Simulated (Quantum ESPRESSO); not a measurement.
## NiCl2: magnetism against volume

Wanted: the trend of the moments of NiCl2 with volume.

Main program and level: Quantum ESPRESSO 7.5; PBE with U = 6 eV on Ni d (ortho-atomic projectors); plane waves with GBRV 1.5 PBE potentials, no spin-orbit coupling.

The database entry behind the starting cell differs from later determinations by our own check (an axis about 1.8 % long against later determinations), so it need not match the best structure at ambient conditions.

**1. Set-up**

Symmetry: R-3m, No. 166, trigonal system. Conventional cell: a = 3.543 Å, b = 3.543 Å, c = 17.335 Å, α = 90.00°, β = 90.00°, γ = 120.00°. Ni has 6 Cl at 2.50 Å nearest. Cl has 3 Ni at 2.50 Å nearest. Farther neighbours and most contacts between anions are not listed.

Structure file:

```cif
data_structure
_symmetry_space_group_name_H-M 'P 1'
_symmetry_Int_Tables_number 1
_cell_length_a 6.1297
_cell_length_b 6.1297
_cell_length_c 6.1297
_cell_angle_alpha 33.596
_cell_angle_beta 33.596
_cell_angle_gamma 33.596
_cell_volume 62.82
loop_
_atom_site_label
_atom_site_type_symbol
_atom_site_fract_x
_atom_site_fract_y
_atom_site_fract_z
_atom_site_occupancy
Ni1 Ni 0.00000 0.00000 0.00000 1
Cl2 Cl 0.25000 0.25000 0.25000 1
Cl3 Cl 0.75000 0.75000 0.75000 1
```

The cell comes from the Crystallography Open Database.

**2. Volume 0.92, ferro +**

All lengths scale alike; the factor is that of the volume. Atoms keep their fractional places. Seeded atoms are those given a starting moment.

pw.in

```
&CONTROL
  calculation = 'scf'
  prefix = 'pwscf'
  outdir = './tmp'
  pseudo_dir = './pseudo'
  disk_io = 'nowf'
  tprnfor = .true.
  tstress = .true.
/
&SYSTEM
  ibrav = 0
  nat = 3
  ntyp = 2
  ecutwfc = 40
  ecutrho = 280
  nbnd = 25
  occupations = 'smearing'
  smearing = 'fd'
  degauss = 0.00367493
  nspin = 2
  starting_magnetization(1) = 0.1111
  starting_magnetization(2) = 0
/
&ELECTRONS
  conv_thr = 6d-09
  electron_maxstep = 150
  mixing_beta = 0.3
/
ATOMIC_SPECIES
Ni     58.6934 ni_pbe_v1.4.uspp.F.UPF
Cl     35.4500 cl_pbe_v1.4.uspp.F.UPF
CELL_PARAMETERS bohr
   3.2558868185    1.8797871312   10.6201520367
  -3.2558868185    1.8797871312   10.6201520367
   0.0000000000   -3.7595742622   10.6201520367
ATOMIC_POSITIONS crystal
Ni      0.0000000000    0.0000000000    0.0000000000
Cl      0.2500000000    0.2500000000    0.2500000000
Cl      0.7500000000    0.7500000000    0.7500000000
K_POINTS automatic
8 8 8 0 0 0
HUBBARD {ortho-atomic}
U Ni-3d 6.0000
```

The run is started by

```sh
$ OMP_NUM_THREADS=1 mpirun -n 4 pw.x -nk 4 -in pw.in > pw.out
```

Output:

```text
Program PWSCF v.7.5 starts

     Message from routine setup:
     using ibrav=0 with symmetry is DISCOURAGED, use correct ibrav instead

     K-points division:     npool     =       4
     Subspace diagonalization in iterative solution of the eigenvalue problem:

     bravais-lattice index     =            0
     lattice parameter (alat)  =      11.2660  a.u.
     unit-cell volume          =     389.9958 (a.u.)^3
     number of atoms/cell      =            3
     number of atomic types    =            2
     number of electrons       =        32.00
     number of Kohn-Sham states=           25
     kinetic-energy cutoff     =      40.0000  Ry
     charge density cutoff     =     280.0000  Ry
     scf convergence threshold =      6.0E-09
     mixing beta               =       0.3000
     number of iterations used =            8  plain     mixing
     Exchange-correlation=  SLA  PW   PBX  PBC
                           (   1   4   3   4   0   0   0)
     Hubbard projectors: ortho-atomic
     Hubbard parameters of DFT+U (Dudarev formulation) in eV:
     U(Ni-3d) =  6.0000

     Internal variables: lda_plus_u =T, lda_plus_u_kind = 0

     Internal variables: orbital_resolved =F, hub_pot_fix =F, apply_U = F

     celldm(1)=  11.265968  celldm(2)=   0.000000  celldm(3)=   0.000000
     celldm(4)=   0.000000  celldm(5)=   0.000000  celldm(6)=   0.000000

     crystal axes: (cart. coord. in units of alat)
               a(1) = (   0.289002   0.166855   0.942676 )
               a(2) = (  -0.289002   0.166855   0.942676 )
               a(3) = (   0.000000  -0.333711   0.942676 )

     reciprocal axes: (cart. coord. in units 2 pi/alat)
               b(1) = (  1.730092  0.998869  0.353603 )
               b(2) = ( -1.730092  0.998869  0.353603 )
               b(3) = (  0.000000 -1.997738  0.353603 )

     PseudoPot. # 1 for Ni read from file:
     ni_pbe_v1.4.uspp.F.UPF
     Pseudo is Ultrasoft + core correction, Zval = 18.0

     PseudoPot. # 2 for Cl read from file:
     cl_pbe_v1.4.uspp.F.UPF
     Pseudo is Ultrasoft + core correction, Zval =  7.0

     atomic species   valence    mass     pseudopotential
     Ni               18.00    58.69340     Ni( 1.00)
     Cl                7.00    35.45000     Cl( 1.00)

     Starting magnetic structure
     atomic species   magnetization
     Ni              0.111
     Cl              0.000

     12 Sym. Ops., with inversion, found

   Cartesian axes

     site n.     atom                  positions (alat units)
         1        Ni     tau(   1) = (   0.0000000   0.0000000   0.0000000  )
         2        Cl     tau(   2) = (   0.0000000   0.0000000   0.7070066  )
         3        Cl     tau(   3) = (   0.0000000   0.0000000   2.1210199  )

     number of k points=    65  Fermi-Dirac smearing, width (Ry)=  0.0037
                       cart. coord. in units 2pi/alat
        k(    1) = (   0.0000000   0.0000000   0.0000000), wk =   0.0019531
        k(    2) = (   0.0000000  -0.2497173   0.0442004), wk =   0.0117188
        k(    3) = (   0.0000000  -0.4994346   0.0884009), wk =   0.0117188
        k(    4) = (   0.0000000  -0.7491518   0.1326013), wk =   0.0117188
        k(    5) = (   0.0000000   0.9988691  -0.1768017), wk =   0.0058594
        [... 60 further k-points ...]

     Dense  grid:    30867 G-vectors     FFT dimensions: (  64,  64,  64)

     Smooth grid:    13273 G-vectors     FFT dimensions: (  45,  45,  45)

     Check: negative core charge=   -0.000006
     Generating pointlists ...
     new r_m :   0.1685 (alat units)  1.8986 (a.u.) for type    1
     new r_m :   0.1685 (alat units)  1.8986 (a.u.) for type    2

     Initial potential from superposition of free atoms

     starting charge      30.0000, renormalised to      32.0000

     negative rho (up, down):  1.636E-02 1.636E-02

     STARTING HUBBARD OCCUPATIONS:

     =================== HUBBARD OCCUPATIONS ===================
     ------------------------ ATOM    1 ------------------------
     Tr[ns(  1)] (up, down, total) =   5.00000  3.00000  8.00000
     Atomic magnetic moment for atom   1 =   2.00000
     [... lines left out ...]
     Number of occupied Hubbard levels =    8.0000

     Atomic wfc used for Hubbard projectors are orthogonalized

     Starting wfcs are   21 randomized atomic wfcs +    4 random wfcs

     Self-consistent Calculation

     iteration #  1     ecut=    40.00 Ry     beta= 0.30
     Davidson diagonalization with overlap
     ethr =  1.00E-02,  avg # of iterations =  6.0

     =================== HUBBARD OCCUPATIONS ===================
     ------------------------ ATOM    1 ------------------------
     Tr[ns(  1)] (up, down, total) =   3.82564  0.62143  4.44706
     Atomic magnetic moment for atom   1 =   3.20421
     [... lines left out ...]
     Number of occupied Hubbard levels =    4.4471

     negative rho (up, down):  1.583E-02 1.573E-02

     total energy              =    -402.67485625 Ry
     estimated scf accuracy    <      21.22930053 Ry

     total magnetization       =     3.36 Bohr mag/cell
     absolute magnetization    =     3.51 Bohr mag/cell

     iteration #  2     ecut=    40.00 Ry     beta= 0.30
     Davidson diagonalization with overlap
     ethr =  1.00E-02,  avg # of iterations =  3.2

     negative rho (up, down):  1.517E-02 1.509E-02

     total energy              =    -408.58734527 Ry
     estimated scf accuracy    <      14.32940639 Ry

     total magnetization       =     0.17 Bohr mag/cell
     absolute magnetization    =     0.19 Bohr mag/cell

     [... further iterations left out ...]

     iteration # 16     ecut=    40.00 Ry     beta= 0.30
     Davidson diagonalization with overlap
     ethr =  2.29E-11,  avg # of iterations =  2.0

     negative rho (up, down):  1.484E-02 1.426E-02

     total energy              =    -409.89485840 Ry
     estimated scf accuracy    <          7.9E-09 Ry

     total magnetization       =     2.00 Bohr mag/cell
     absolute magnetization    =     2.05 Bohr mag/cell

     iteration # 17     ecut=    40.00 Ry     beta= 0.30
     Davidson diagonalization with overlap
     ethr =  2.29E-11,  avg # of iterations =  2.0

     negative rho (up, down):  1.484E-02 1.426E-02

     Magnetic moment per site  (integrated on atomic sphere of radius R)
     atom   1 (R=0.169)  charge= 16.2171  magn=  1.6928
     atom   2 (R=0.169)  charge=  5.3462  magn=  0.1249
     atom   3 (R=0.169)  charge=  5.3462  magn=  0.1249

     End of self-consistent calculation

     =================== HUBBARD OCCUPATIONS ===================
     ------------------------ ATOM    1 ------------------------
     Tr[ns(  1)] (up, down, total) =   4.98110  3.29094  8.27205
     Atomic magnetic moment for atom   1 =   1.69016
     [... lines left out ...]
     Number of occupied Hubbard levels =    8.2720

     Number of k-points >= 100: set verbosity='high' to print the bands.

     the Fermi energy is     6.4326 ev

!    total energy              =    -409.89485880 Ry
     estimated scf accuracy    <          1.6E-10 Ry
     smearing contrib. (-TS)   =      -0.00000000 Ry
     internal energy E=F+TS    =    -409.89485880 Ry

     The total energy is F=E-TS. E is the sum of the following terms:
     one-electron contribution =    -352.93684004 Ry
     hartree contribution      =     187.56671273 Ry
     xc contribution           =     -54.42773722 Ry
     ewald contribution        =    -190.16549852 Ry
     Hubbard energy            =       0.06850425 Ry

     total magnetization       =     2.00 Bohr mag/cell
     absolute magnetization    =     2.05 Bohr mag/cell

     convergence has been achieved in  17 iterations

     negative rho (up, down):  1.484E-02 1.426E-02

     Forces acting on atoms (cartesian axes, Ry/au):

     atom    1 type  1   force =     0.00000000    0.00000000   -0.00000000
     atom    2 type  2   force =     0.00000000   -0.00000000    0.02006637
     atom    3 type  2   force =    -0.00000000    0.00000000   -0.02006637

     Total force =     0.028378     Total SCF correction =     0.000004

     Computing stress (Cartesian axis) and pressure

     negative rho (up, down):  1.484E-02 1.426E-02
          total   stress  (Ry/bohr**3)                   (kbar)     P=       10.11
   0.00012158   0.00000000  -0.00000000           17.88        0.00       -0.00
   0.00000000   0.00012158  -0.00000000            0.00       17.88       -0.00
  -0.00000000  -0.00000000  -0.00003690           -0.00       -0.00       -5.43

=------------------------------------------------------------------------------=
   JOB DONE.
=------------------------------------------------------------------------------=
```

Wall time 1.7 min (4 MPI ranks of Arm Neoverse V1, shared host); peak memory 0.54 GiB.

Spin moment in the atom's sphere by atom:

| atom | spin moment in the atom's sphere (μB) |
| --- | --- |
| Ni1 | 1.69 |
| Cl2 | 0.12 |
| Cl3 | 0.12 |

Read from the output:

* smearing term TS: 6.22e-13 eV
* pressure: 1.011 GPa
* magnetization: 2 μB
* absolute magnetization: 2.05 μB
* final state: ferromagnetic

**3. Volume 0.92, antiferro q=(0,0,1/2) +-**

The wavevector q is in fractions of the reciprocal vectors of the crystal's primitive cell, as the cells of these inputs are built from it; moments change sign between cells as cos(2π q·R).

pw.in

```
&CONTROL
  calculation = 'scf'
  prefix = 'pwscf'
  outdir = './tmp'
  pseudo_dir = './pseudo'
  disk_io = 'nowf'
  tprnfor = .true.
  tstress = .true.
/
&SYSTEM
  ibrav = 0
  nat = 6
  ntyp = 3
  ecutwfc = 40
  ecutrho = 280
  nbnd = 43
  occupations = 'smearing'
  smearing = 'fd'
  degauss = 0.00367493
  nspin = 2
  starting_magnetization(1) = 0.1111
  starting_magnetization(2) = -0.1111
  starting_magnetization(3) = 0
/
&ELECTRONS
  conv_thr = 1.2d-08
  electron_maxstep = 150
  mixing_beta = 0.3
/
ATOMIC_SPECIES
Ni1    58.6934 ni_pbe_v1.4.uspp.F.UPF
Ni2    58.6934 ni_pbe_v1.4.uspp.F.UPF
Cl     35.4500 cl_pbe_v1.4.uspp.F.UPF
CELL_PARAMETERS bohr
   3.2558868185    1.8797871312   10.6201520367
  -3.2558868185    1.8797871312   10.6201520367
   0.0000000000   -7.5191485244   21.2403040734
ATOMIC_POSITIONS crystal
Ni1     0.0000000000    0.0000000000    0.0000000000
Ni2     0.0000000000    0.0000000000    0.5000000000
Cl      0.2500000000    0.2500000000    0.1250000000
Cl      0.2500000000    0.2500000000    0.6250000000
Cl      0.7500000000    0.7500000000    0.3750000000
Cl      0.7500000000    0.7500000000    0.8750000000
K_POINTS automatic
8 8 4 0 0 0
HUBBARD {ortho-atomic}
U Ni1-3d 6.0000
U Ni2-3d 6.0000
```

Output:

```text
     [... lines left out ...]
Program PWSCF v.7.5 starts
     [... lines left out ...]
     number of atoms/cell      =            6
     [... lines left out ...]
     number of electrons       =        64.00
     number of Kohn-Sham states=           43
     kinetic-energy cutoff     =      40.0000  Ry
     charge density cutoff     =     280.0000  Ry
     scf convergence threshold =      1.2E-08
     [... lines left out ...]
      4 Sym. Ops., with inversion, found
     [... lines left out ...]
     number of k points=    78  Fermi-Dirac smearing, width (Ry)=  0.0037
     [... lines left out ...]
     iteration # 18     ecut=    40.00 Ry     beta= 0.30
     [... lines left out ...]
     Magnetic moment per site  (integrated on atomic sphere of radius R)
     atom   1 (R=0.169)  charge= 16.2156  magn=  1.6972
     atom   2 (R=0.169)  charge= 16.2153  magn= -1.6972
     atom   3 (R=0.169)  charge=  5.3462  magn=  0.0412
     atom   4 (R=0.169)  charge=  5.3465  magn= -0.0412
     atom   5 (R=0.169)  charge=  5.3465  magn= -0.0412
     atom   6 (R=0.169)  charge=  5.3462  magn=  0.0412
     [... lines left out ...]
     Tr[ns(  1)] (up, down, total) =   4.98086  3.28803  8.26888
     [... lines left out ...]
     Tr[ns(  2)] (up, down, total) =   3.28803  4.98086  8.26888
     [... lines left out ...]
     the Fermi energy is     6.5204 ev
!    total energy              =    -819.78883428 Ry
     estimated scf accuracy    <          9.4E-09 Ry
     smearing contrib. (-TS)   =      -0.00000000 Ry
     [... lines left out ...]
     total magnetization       =    -0.00 Bohr mag/cell
     absolute magnetization    =     3.86 Bohr mag/cell
     convergence has been achieved in  18 iterations
     [... lines left out ...]
     Total force =     0.038873     Total SCF correction =     0.000080
     [... lines left out ...]
          total   stress  (Ry/bohr**3)                   (kbar)     P=       10.85
     [... lines left out ...]
```

Wall time 8.5 min (4 MPI ranks); peak memory 1.2 GiB.

Spin moment in the atom's sphere by atom:

| atom | spin moment in the atom's sphere (μB) |
| --- | --- |
| Ni1 | 1.70 |
| Ni2 | -1.70 |
| Cl3 | 0.04 |
| Cl4 | -0.04 |
| Cl5 | -0.04 |
| Cl6 | 0.04 |

Numbers from this step:

```
smearing term TS       : 2.17e-13 eV
pressure               : 1.085 GPa
magnetization          : 0 μB
absolute magnetization : 3.862 μB
final state            : antiferromagnetic
```

[end of part 1 of 2]

[Logs and program files are shortened in this print: banners, set-up blocks, solver, clock and traceback lines can be left out without a mark of their own.]

[Logs are printed without paths, hosts, clocks, repeated set-up lines and the standing remarks that a program may print on its own settings, such as how far it seeks lower states.]

[Hosts, paths, dates, database ids (printed as entryN), source tags and the programs' standing remarks are cut or masked in the printed files.]

[Where a cell is said to come from a database of computed structures, the database is the Materials Project.]
